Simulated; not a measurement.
# RbBr (Fm-3m): converging a phonon calculation

Aim: how dense must the meshes and how high the cutoff be for the phonons of RbBr (Fm-3m)?

Method: DFT LDA, scalar-relativistic, plane waves, PAW; PAW set soft_1.

The database entry behind the starting cell differs from later determinations by our own check (about 0.5 % short), so it need not match the best structure at ambient conditions.

## 1. Starting point

Symmetry: Fm-3m, No. 225, cubic system. Conventional cell: a = 6.670 Å, b = 6.670 Å, c = 6.670 Å, α = 90.00°, β = 90.00°, γ = 90.00°. Rb has 6 Br at 3.33 Å nearest. Nearest to Br lie 6 Rb at 3.33 Å. Farther neighbours and most contacts between anions are not listed.

## 2. Relaxing to small forces for the phonons

Phonons need a cell at rest on their own settings, so the relaxation is repeated with tight tolerances on forces and stress, using the mesh and the filling of the phonon run that follows.

Contents of input.yaml:

```yaml
crystal:
  lattice:
    - [0.0, 3.3349590071, 3.3349590071]
    - [3.3349590071, 0.0, 3.3349590071]
    - [3.3349590071, 3.3349590071, 0.0]
  atoms:
    - { symbol: Rb, position: [0.0, 0.0, 0.0] }
    - { symbol: Br, position: [0.5, 0.5, 0.5] }
kpoints:
  mp_grid: { grid: [8, 8, 8] }
hamiltonian:
  xc: lda
  pseudopotentials: { kind: paw, paw: { folder: soft_1 }, xc_functional: pbe }
scf:
  occupations: { method: fixed }
output:
  forces: true
  stress: true
  eigenvalues: true
  write_density: true
  write_potential: true
  elf: true
  volumetric_format: npy
relax:
  adjacent_minimum: "off"
  f_tol: 0.001
  max_steps: 60
  cell: { stress_tol: 0.01 }
```

On the command line:

```
> dft run input.yaml --threads 4 --pin off --max-ram 10240MiB --backend cpu --events-out ev --progress --plain --runs-dir out
```

Numbers of over 12 decimals in the logs are rounded to 6 here.

What it wrote:

```text
Engine: dft, aarch64-unknown-linux-gnu
Pseudopotentials: kind: paw
Pseudopotential: Rb, paw, valence charge 9, recommended cutoff 420 eV (normal), soft_1/Rb.paw
Pseudopotential: Br, paw, valence charge 7, recommended cutoff 420 eV (normal), soft_1/Br.paw
Functional definition: SPW92
  exchange = slater_x
  correlation = pw_c
Crystal: 2 atoms, lattice volume = 74.183 Å³
[...]
--- Relaxed structure (2 steps of the walk, 2 accepted, 1 SCFs on fresh bases) ---
  F+E_penalty+E_count = -5868.15215396 eV   max|allowed force component| = 4.142e-30 eV/Å   (the final SCF, on the basis selected at the relaxed cell)
  cell:  # Å, volume = 74.1455 Å³
    - [0, 3.334405, 3.334405]
    - [3.334405, 0, 3.334405]
    - [3.334405, 3.334405, 0]
  atoms:
    - { symbol: Rb, position: [0, 0, 0] }
    - { symbol: Br, position: [0.5, 0.5, 0.5] }
[key lines of the parts left out:]
SCF converged after 5 iterations
Free energy (F): -5868.152154 eV
Fermi energy:    1.542963 eV
P = ⅓ Tr σ = -0.0070 GPa (-0.070 kbar)
```

Wall time 2 s (4 threads of Arm Neoverse V1, shared host); peak memory 0.32 GiB; 6.7 s of CPU time.

Little changed from the start: no atom moved by 0.005 Å and no cell edge by 0.1 %.

This step gave:

```
pressure           : -0.007027 GPa
gap on the k-mesh  : 4.157 eV
volume per atom    : 37.07 Å³
direct gap on mesh : 4.157 eV
```

Electrostatic potential energy in the ac plane of the conventional cell at fractional y = 0.000, with atoms of Rb and Br within 0.2 Å of it. With pseudopotentials it is smooth inside the atoms' cores, unlike the true potential.

Ten even steps from '_' (-104 eV) to '@' (8 eV), each cell a mean:
```
__..##@@@@@@@@##==--==**@@@@@@@@%%==__
--**%%@@@@@@@@@@##++**%%@@@@@@@@@@##==
%%%%@@@@@@@@@@@@@@%%%%@@@@@@@@@@@@@@%%
@@@@@@@@@@@@@@@@@@@@@@@@@@@@@@@@@@@@@@
@@@@@@@@@@@@@@@@@@@@@@@@@@@@@@@@@@@@@@
@@@@@@@@@@@@@@@@@@@@@@@@@@@@@@@@@@@@@@
%%@@@@@@@@@@@@@@@@%%%%@@@@@@@@@@@@@@@@
++##@@@@@@@@@@%%**--++##@@@@@@@@@@%%**
--==##@@@@@@@@##..____++%%@@@@@@%%**==
--==##@@@@@@@@**______--%%@@@@@@%%++--
==++%%@@@@@@@@%%--__..**@@@@@@@@@@##==
##%%@@@@@@@@@@@@%%**##%%@@@@@@@@@@@@##
@@@@@@@@@@@@@@@@@@@@@@@@@@@@@@@@@@@@@@
@@@@@@@@@@@@@@@@@@@@@@@@@@@@@@@@@@@@@@
@@@@@@@@@@@@@@@@@@@@@@@@@@@@@@@@@@@@@@
@@@@@@@@@@@@@@@@@@@@@@@@@@@@@@@@@@@@@@
##%%@@@@@@@@@@@@%%####@@@@@@@@@@@@%%##
..==%%@@@@@@@@%%++====##@@@@@@@@%%**..
__..##@@@@@@@@##==----++%%@@@@@@%%--__
```
Columns run along a (6.7 Å; values clipped at the 3rd and 97th percentile), rows up along c (6.7 Å), edges of the conventional cell, whose origin can differ from the input's. Atoms in or near the plane, at fractional coordinates: Rb at (0.00, 0.00), Rb at (0.50, 0.50), Br at (0.50, 0.00), Br at (0.00, 0.50).

Valence density in the ac plane of the conventional cell at fractional y = 0.000, with atoms of Rb and Br within 0.2 Å of it. It is the smooth field of the valence electrons, not physical close to the nuclei.

Values in e/Å³, 10 rows by 16 columns, each cell a mean:
```
1.8 1.5 0.5 0.1 0.1 0.3 0.9 0.9 0.8 1.0 0.5 0.2 0.1 0.3 1.2 1.8
0.5 0.3 0.1 0.0 0.0 0.1 0.3 0.5 0.5 0.3 0.2 0.1 0.0 0.1 0.2 0.5
0.1 0.1 0.1 0.0 0.0 0.0 0.1 0.1 0.1 0.1 0.0 0.0 0.0 0.0 0.1 0.1
0.7 0.5 0.2 0.1 0.0 0.1 0.4 0.8 0.9 0.6 0.2 0.1 0.1 0.1 0.4 0.7
0.5 1.1 0.6 0.2 0.1 0.3 1.4 1.9 1.7 1.8 0.6 0.1 0.1 0.4 1.0 0.8
0.8 1.0 0.5 0.2 0.1 0.3 1.2 1.8 1.8 1.5 0.5 0.1 0.1 0.3 0.9 0.9
0.5 0.3 0.2 0.1 0.0 0.1 0.2 0.5 0.5 0.3 0.1 0.0 0.0 0.1 0.3 0.5
0.1 0.1 0.0 0.0 0.0 0.0 0.1 0.1 0.1 0.1 0.1 0.0 0.0 0.0 0.1 0.1
0.9 0.6 0.2 0.1 0.1 0.1 0.4 0.7 0.7 0.5 0.2 0.1 0.0 0.1 0.4 0.8
1.7 1.8 0.6 0.1 0.1 0.4 1.0 0.8 0.5 1.1 0.6 0.2 0.1 0.3 1.4 1.9
```
Columns run along a (6.7 Å), rows up along c (6.7 Å), edges of the conventional cell, whose origin can differ from the input's. Atoms in or near the plane, at fractional coordinates: Rb at (0.00, 0.00), Rb at (0.50, 0.50), Br at (0.50, 0.00), Br at (0.00, 0.50).

ELF in the ac plane of the conventional cell at fractional y = 0.000, with atoms of Rb and Br within 0.2 Å of it. It is the smooth field of the valence electrons, not physical close to the nuclei.

Ten even steps from '0' (0.02) to '9' (0.87), each cell a mean:
```
3895138961399612895
9994038998999611799
8851026899998400378
3210013567664200012
1110000111110000011
6653100123210002466
9986201588873004899
8998304999997116999
1698316983598216993
0598316961398317981
5898305986898216996
9997203799995115899
8875100356641003688
4321000001100001233
1000001233332100001
6530015788886300145
9973027999998511599
6995038985699612898
1696148950189613893
```
Columns run along a (6.7 Å), rows up along c (6.7 Å), edges of the conventional cell, whose origin can differ from the input's. Atoms in or near the plane, at fractional coordinates: Rb at (0.00, 0.00), Rb at (0.50, 0.50), Br at (0.50, 0.00), Br at (0.00, 0.50).

The forces vanish by symmetry and the pressure is -0.007 GPa, within the tolerances set. The cell now holds 37.07 Å³/atom.

## 3. Response at finite wavevector

Stability and thermal properties need the whole zone. Linear response on a 4×4×4 q mesh gives force constants as far as a supercell of that size would, and the tensors from the zone-centre run are typed in so that the long-range dipole term is interpolated apart.

Contents of input.yaml:

```yaml
crystal:
  lattice:
    - [0.0, 3.3344048055, 3.3344048055]
    - [3.3344048055, 0.0, 3.3344048055]
    - [3.3344048055, 3.3344048055, 0.0]
  atoms:
    - { symbol: Rb, position: [0.0, 0.0, 0.0] }
    - { symbol: Br, position: [0.5, 0.5, 0.5] }
kpoints:
  mp_grid: { grid: [8, 8, 8] }
hamiltonian:
  xc: lda
  pseudopotentials: { kind: paw, paw: { folder: soft_1 }, xc_functional: pbe }
scf:
  occupations: { method: fixed }
output:
  eigenvalues: true
phonons:
  method: dfpt
  qmesh: [4, 4, 4]
  temperatures: { t_max: 1000, t_step: 50 }
  qpath:
    path:
      - [[0.0, 0.0, 0.0], [0.5, 0.0, 0.5], [0.625, 0.25, 0.625]]
      - [[0.375, 0.375, 0.75], [0.0, 0.0, 0.0], [0.5, 0.5, 0.5], [0.5, 0.25, 0.75], [0.5, 0.0, 0.5]]
    npoints: 10
  non_analytic_term:
    high_frequency_dielectric_tensor: [[2.7295, 0.0, 0.0], [0.0, 2.7295, 0.0], [0.0, 0.0, 2.7295]]
    born_effective_charges:
      - { species: Rb, tensor: [[1.1414, 0.0, 0.0], [0.0, 1.1414, 0.0], [0.0, 0.0, 1.1414]] }
      - { species: Br, tensor: [[-1.1414, 0.0, 0.0], [0.0, -1.1414, 0.0], [0.0, 0.0, -1.1414]] }
    source: "zone-centre run at this cell"
```

What it wrote:

```text
[...]
Crystal: 2 atoms, lattice volume = 74.146 Å³
Basis set: ecut = 420 eV, 1459 PW (Γ), exchange–correlation on 64×64×64 points (8 copies of the dense FFT grid, shifted against one another)
Bands: 12, of which v1, the nominal top of the filled ones, is band 8 counted from 1 (7 counted from 0)
Symmetry: 48 space group operations
k-points: 29 of 512
[...]
SCF iter   1: F=—  HF=-5868.740826 eV  |F-HF|=—  |Δ(HF+E_count)|=         —  Δρ=3.04e-2  dr2=1.36e0  ethr=3.10e-3  ⟨swp⟩=6.0  Hψ=1963  notcnv=0  defer=50
[...]
SCF iter   9: F=-5868.152155 eV  HF=-5868.152155 eV  |F-HF|=0.00e0  |Δ(HF+E_count)|=  6.37e-12  Δρ=1.40e-8  dr2=1.14e-13  ethr=1.00e-12  ⟨swp⟩=8.1  Hψ=2169  notcnv=0
SCF 1 converged in 9 iterations: F = -5868.152155 eV  dr2 = 1.14e-13
[...]
NSCF: frozen V_eff on 29 k-points
[...]
DFPT response loops at q = (0, 0, 0) (fractional): preconditioner auto → none (the input reference at scf.mixing.eps_inf says where Resta's filter doesn't serve); β = 0.50; Broyden in place of MSR1
[...]
SCF converged after 9 iterations
Free energy (F): -5868.152155 eV
[...]
Internal energy: -5868.152155 eV  (E = F + TS)
E sigma→0 (E₀):  -5868.152155 eV
Fermi energy:    1.542963 eV
[...]
--- Band table (eV; the first three rows and the last of 29) ---
  k-point 0: bands = [... 4 lower, -6.7323, 1.5430, 1.5430, 1.5430, 5.6997, 8.5898, 8.5898, 8.5898]
  k-point 1: bands = [... 4 lower, -6.7223, 1.3069, 1.4697, 1.4697, 6.1323, 8.4801, 8.7934, 8.7934]
  k-point 2: bands = [... 4 lower, -6.6984, 0.8444, 1.3028, 1.3028, 7.1009, 8.4688, 9.3798, 9.3798]
  k-point 28: bands = [... 4 lower, -6.7042, 0.9296, 1.1598, 1.1598, 8.4010, 8.4010, 9.8549, 10.2523]
--- Phonons (Γ-DFPT): 2 representative perturbations + reference (Σ response iterations 6) ---
  ASR residual: 1.347e-5 → 0.000e0 eV/Å²; symmetrization residual: 1.277e-5 eV/Å²
  ASR residual per site (eV/Å²): 1.35e-5 6.75e-6
  Γ frequencies (cm⁻¹): 0.00 0.00 0.00 99.23 99.23 99.23
--- Phonons (arbitrary-q DFPT): 8 irreducible q on the 4×4×4 mesh ---
  q = [0.0000, 0.0000, 0.0000] (star 1, of the zone-centre solve; hermiticity 1.71e-5, symmetrization 1.78e-13): 0.00 0.00 0.00 99.23 99.23 99.23
  q = [0.0000, 0.0000, 0.2500] (star 8, 2 solved perturbations on 288 of 512 k-point pairs; hermiticity 1.09e-5, symmetrization 3.15e-8): 41.79 41.79 52.98 93.34 93.34 123.75
[...]
q = [0.0000, 0.2500, 0.2500] (star 6, 4 solved perturbations in 528 linear systems a pass and spin channel, the states on 164 of 512 k-point pairs; hermiticity 1.06e-5, symmetrization 4.28e-8): 22.04 22.04 76.84 100.62 100.62 102.49
[...]
sum rule: each row above includes the acoustic sum rule's correction from the zone centre's row sums; it moved no ω² by more than (0.21 cm⁻¹)²
  mesh force constants: q→R imaginary residual 5.42e-18; ASR residual 1.347e-5 → 0.000e0 eV/Å²; symmetrization residual 2.220e-15 eV/Å²
  interpolated dispersion: 63 rows × 6 modes
  density of states and harmonic sums: on the 16×16×16 q-mesh, interpolated from the force constants of a 4×4×4 supercell (with the dipole–dipole term of supplied tensors)
  largest difference from the sums on the solved wave vectors: F 1.46e-2 eV, S 1.86e-5 and C_V 3.97e-6 eV/K
  zero-point energy: 0.028384 eV/cell   skipped modes (ω ≤ 0): 3   left out of the sums: 1.22e-4 of the cell's modes: C_V's classical limit lies that fraction below 3 k_B per atom; for a crystal, a wire or a layer, F and S can be off by more, and a phonons.interpolated_qmesh denser along its periods is the remedy for the sampling
```

The job ended after 94 s (4 threads; peak memory 1.1 GiB).

Numbers from this step:

```
sum-rule residual before enforcement                    : 1.35e-5 eV/Å²
lowest frequency on the path                            : 0 cm⁻¹
point group                                             : m-3m
highest frequency on the path or at a solved wavevector : 132.4 cm⁻¹
mean frequency                                          : 76.3 cm⁻¹
Debye temperature (second moment)                       : 150 K
logarithmic mean frequency                              : 70.9 cm⁻¹
highest optical mode at the zone centre (no LO-TO term) : 99.23 cm⁻¹
lowest optical zone-centre mode                         : 99.23 cm⁻¹
lowest mode on the q mesh (acoustic modes at Γ apart)   : 22.04 cm⁻¹
zero-point energy per atom                              : 14.19 meV
heat capacity at 300 K                                  : 24.63 J/(mol atoms K)
vibrational entropy at 300 K                            : 52.00 J/(mol atoms K)
```

Frequencies (cm⁻¹) solved at each irreducible wavevector; negative means imaginary. Frequencies by wavevector, by row:

| q in reciprocal lattice units | star | mode 1 | mode 2 | mode 3 | mode 4 | mode 5 | mode 6 |
| --- | --- | --- | --- | --- | --- | --- | --- |
| 0 0 0 | 1 | 0 | 0 | 0 | 99.2 | 99.2 | 99.2 |
| 0 0 0.25 | 8 | 41.8 | 41.8 | 53 | 93.3 | 93.3 | 123.8 |
| 0 0 -0.5 | 4 | 71.8 | 71.8 | 76.8 | 76.8 | 92.9 | 100.6 |
| 0 0.25 0.25 | 6 | 22 | 22 | 76.8 | 100.6 | 100.6 | 102.5 |
| 0 0.25 -0.5 | 24 | 47.3 | 58 | 65.7 | 94.5 | 97.7 | 102.5 |
| 0 0.25 -0.25 | 12 | 36.9 | 71.7 | 76.7 | 82.9 | 99.4 | 102.1 |
| 0 -0.5 -0.5 | 3 | 30 | 30 | 56.7 | 101.8 | 101.8 | 104.8 |
| 0.25 -0.5 -0.25 | 6 | 46.2 | 46.2 | 79.3 | 81 | 103.4 | 103.4 |

Interpolated from a 4×4×4 q mesh, with the LO-TO term (at Γ the limit along the path; where Γ stands inside the path, tables give the limit on arrival). The phonon branches at the labelled points (cm⁻¹):

| point | branch 1 | branch 2 | branch 3 | branch 4 | branch 5 | branch 6 |
| --- | --- | --- | --- | --- | --- | --- |
| Γ | 0 | 0 | 0 | 99 | 99 | 132 |
| halfway | 22 | 22 | 77 | 101 | 101 | 102 |
| X | 30 | 30 | 57 | 102 | 102 | 105 |
| halfway | 36 | 40 | 56 | 100 | 102 | 104 |
| U | 48 | 52 | 61 | 95 | 100 | 104 |
| jump to K | 48 | 52 | 61 | 95 | 100 | 104 |
| halfway | 28 | 58 | 67 | 85 | 101 | 114 |
| Γ | 0 | 0 | 0 | 99 | 99 | 132 |
| halfway | 42 | 42 | 53 | 93 | 93 | 124 |
| L | 72 | 72 | 77 | 77 | 93 | 101 |
| halfway | 57 | 58 | 82 | 82 | 98 | 100 |
| W | 46 | 46 | 79 | 81 | 103 | 103 |
| halfway | 36 | 51 | 54 | 97 | 102 | 104 |
| X | 30 | 30 | 57 | 102 | 102 | 105 |

The phonon branches as a text plot (rows in cm⁻¹):

```
    130 |***                        *******
    124 |   *                     **       **
    119 |                        *           *
    113 |    **                 *             **
    108 |                      *
    102 | ****************************          *****************
     97 |*       *      **** **   **********        ***      **
     91 |       *          **    *          **   ***        *
     86 |       *           *** *             ***          *
     80 |        *           ***               ** *********
     74 |      *           *   *                 *         *
     69 |         **         ****             * * **
     63 |    **           * *                * *    **      *
     58 |           **** * *    **            *       *      * **
     52 |   *           ***                 *          **   ***
     47 |               ****     *           *           ***  *
     41 |              **   *     **       **              **
     36 |  *           *     ***  **       *                 ***
     30 |         *****         *   *     *                    **
     25 |       **               *  *     *
     19 | *  ***                  **     *
     14 |   *                       **
      8 |  *                         *  *
      3 |**                           **
         Γ           X  U|K            Γ         L        W     X
```

Symmetry leaves 8 wavevectors to solve. The lowest mode among them, the acoustic zeros apart, lies at q = (0, 0.25, 0.25) and is real, 22.0 cm⁻¹.

## 4. Another q mesh, q mesh 2×2×2

The q mesh is changed to 2×2×2, to see how far the force constants must reach.

input.yaml: that of step 3 with these lines changed.

```diff
@@ -19,3 +19,3 @@
   method: dfpt
-  qmesh: [4, 4, 4]
+  qmesh: [2, 2, 2]
   temperatures: { t_max: 1000, t_step: 50 }
```

What it wrote:

```text
[...]
Crystal: 2 atoms, lattice volume = 74.146 Å³
Basis set: ecut = 420 eV, 1459 PW (Γ), exchange–correlation on 64×64×64 points (8 copies of the dense FFT grid, shifted against one another)
Bands: 12, of which v1, the nominal top of the filled ones, is band 8 counted from 1 (7 counted from 0)
Symmetry: 48 space group operations
k-points: 29 of 512
[...]
SCF iter   1: F=—  HF=-5868.740826 eV  |F-HF|=—  |Δ(HF+E_count)|=         —  Δρ=3.04e-2  dr2=1.36e0  ethr=3.10e-3  ⟨swp⟩=6.0  Hψ=1963  notcnv=0  defer=50
[...]
SCF iter   9: F=-5868.152155 eV  HF=-5868.152155 eV  |F-HF|=0.00e0  |Δ(HF+E_count)|=  6.37e-12  Δρ=1.40e-8  dr2=1.14e-13  ethr=1.00e-12  ⟨swp⟩=8.1  Hψ=2169  notcnv=0
SCF 1 converged in 9 iterations: F = -5868.152155 eV  dr2 = 1.14e-13
[...]
SCF converged after 9 iterations
Free energy (F): -5868.152155 eV
[...]
Internal energy: -5868.152155 eV  (E = F + TS)
E sigma→0 (E₀):  -5868.152155 eV
Fermi energy:    1.542963 eV
[...]
--- Band table (eV; the first three rows and the last of 29) ---
  k-point 0: bands = [... 4 lower, -6.7323, 1.5430, 1.5430, 1.5430, 5.6997, 8.5898, 8.5898, 8.5898]
  k-point 1: bands = [... 4 lower, -6.7223, 1.3069, 1.4697, 1.4697, 6.1323, 8.4801, 8.7934, 8.7934]
  k-point 2: bands = [... 4 lower, -6.6984, 0.8444, 1.3028, 1.3028, 7.1009, 8.4688, 9.3798, 9.3798]
  k-point 28: bands = [... 4 lower, -6.7042, 0.9296, 1.1598, 1.1598, 8.4010, 8.4010, 9.8549, 10.2523]
[...]
ASR residual: 1.347e-5 → 0.000e0 eV/Å²; symmetrization residual: 1.277e-5 eV/Å²
  ASR residual per site (eV/Å²): 1.35e-5 6.75e-6
  Γ frequencies (cm⁻¹): 0.00 0.00 0.00 99.23 99.23 99.23
--- Phonons (arbitrary-q DFPT): 3 irreducible q on the 2×2×2 mesh ---
[...]
interpolated dispersion: 63 rows × 6 modes
[...]
```

It took 17 s on 4 threads; peak memory 0.55 GiB.

This step gave:

```
mean frequency                                        : 76.4 cm⁻¹
Debye temperature (second moment)                     : 149 K
logarithmic mean frequency                            : 71.2 cm⁻¹
lowest mode on the q mesh (acoustic modes at Γ apart) : 30.02 cm⁻¹
zero-point energy per atom                            : 14.2 meV
vibrational entropy at 300 K                          : 51.90 J/(mol atoms K)
```

Frequencies (cm⁻¹) solved at each irreducible wavevector; negative means imaginary. Frequencies by wavevector, by row:

| q in reciprocal lattice units | star | mode 1 | mode 2 | mode 3 | mode 4 | mode 5 | mode 6 |
| --- | --- | --- | --- | --- | --- | --- | --- |
| 0 0 0 | 1 | 0 | 0 | 0 | 99.2 | 99.2 | 99.2 |
| 0 0 -0.5 | 4 | 71.8 | 71.8 | 76.8 | 76.8 | 92.9 | 100.6 |
| 0 -0.5 -0.5 | 3 | 30 | 30 | 56.7 | 101.8 | 101.8 | 104.8 |

Interpolated from a 2×2×2 q mesh, with the LO-TO term (at Γ the limit along the path; where Γ stands inside the path, tables give the limit on arrival). Phonon branches along the path, in cm⁻¹:

| point | branch 1 | branch 2 | branch 3 | branch 4 | branch 5 | branch 6 |
| --- | --- | --- | --- | --- | --- | --- |
| Γ | 0 | 0 | 0 | 99 | 99 | 132 |
| halfway | 26 | 26 | 76 | 102 | 102 | 103 |
| X | 30 | 30 | 57 | 102 | 102 | 105 |
| halfway | 35 | 40 | 55 | 100 | 101 | 105 |
| U | 46 | 51 | 60 | 95 | 99 | 105 |
| jump to K | 46 | 51 | 60 | 95 | 99 | 105 |
| halfway | 31 | 58 | 67 | 84 | 103 | 114 |
| Γ | 0 | 0 | 0 | 99 | 99 | 132 |
| halfway | 42 | 42 | 54 | 93 | 93 | 123 |
| L | 72 | 72 | 77 | 77 | 93 | 101 |
| halfway | 57 | 57 | 81 | 82 | 98 | 101 |
| W | 46 | 46 | 78 | 78 | 104 | 104 |
| halfway | 36 | 50 | 54 | 96 | 103 | 105 |
| X | 30 | 30 | 57 | 102 | 102 | 105 |

The phonon branches as a text plot (rows in cm⁻¹):

```
    130 |***                        *******
    124 |                         **       **
    119 |   *                    *           *
    113 |    **                 *             *
    108 |               ****   *               *
    102 | ***************   **********          *****************
     97 |*       *      **** **     ********        ***       *
     91 |       *          **    ***        **  ****        **
     86 |       *           *** *             **
     80 |        *             *               ** **********
     74 |      *           * ***              *  *         *
     69 |         **         ****               * **
     63 |    **             *                * *    *       *
     58 |           **** **     **            *      **      * **
     52 |               ****                **         **   ***
     47 |   *           * ***    *                       ***
     41 |              ***   **   **       **              ** *
     36 |  *           *       *  **      **                 ***
     30 |       *******         *   *                          **
     25 |    ***                 *  *    **
     19 | * *                     **     *
     14 |  *                        **  *
      8 | *                          *  *
      3 |*                            **
         Γ           X  U|K            Γ         L        W     X
```

The mean frequency is 76.4 cm⁻¹, +0.1 cm⁻¹ against the base run.

The highest branch reaches 132 cm⁻¹ on this path, at Γ. No branch goes imaginary on this path.

(Continued in part 2 of 4.)

[Logs are printed without paths, hosts, clocks, repeated set-up lines and the standing remarks that a program may print on its own settings, such as how far it seeks lower states.]

[Hosts, paths, dates, database ids (printed as entryN), source tags and the programs' standing remarks are cut or masked in the printed files.]
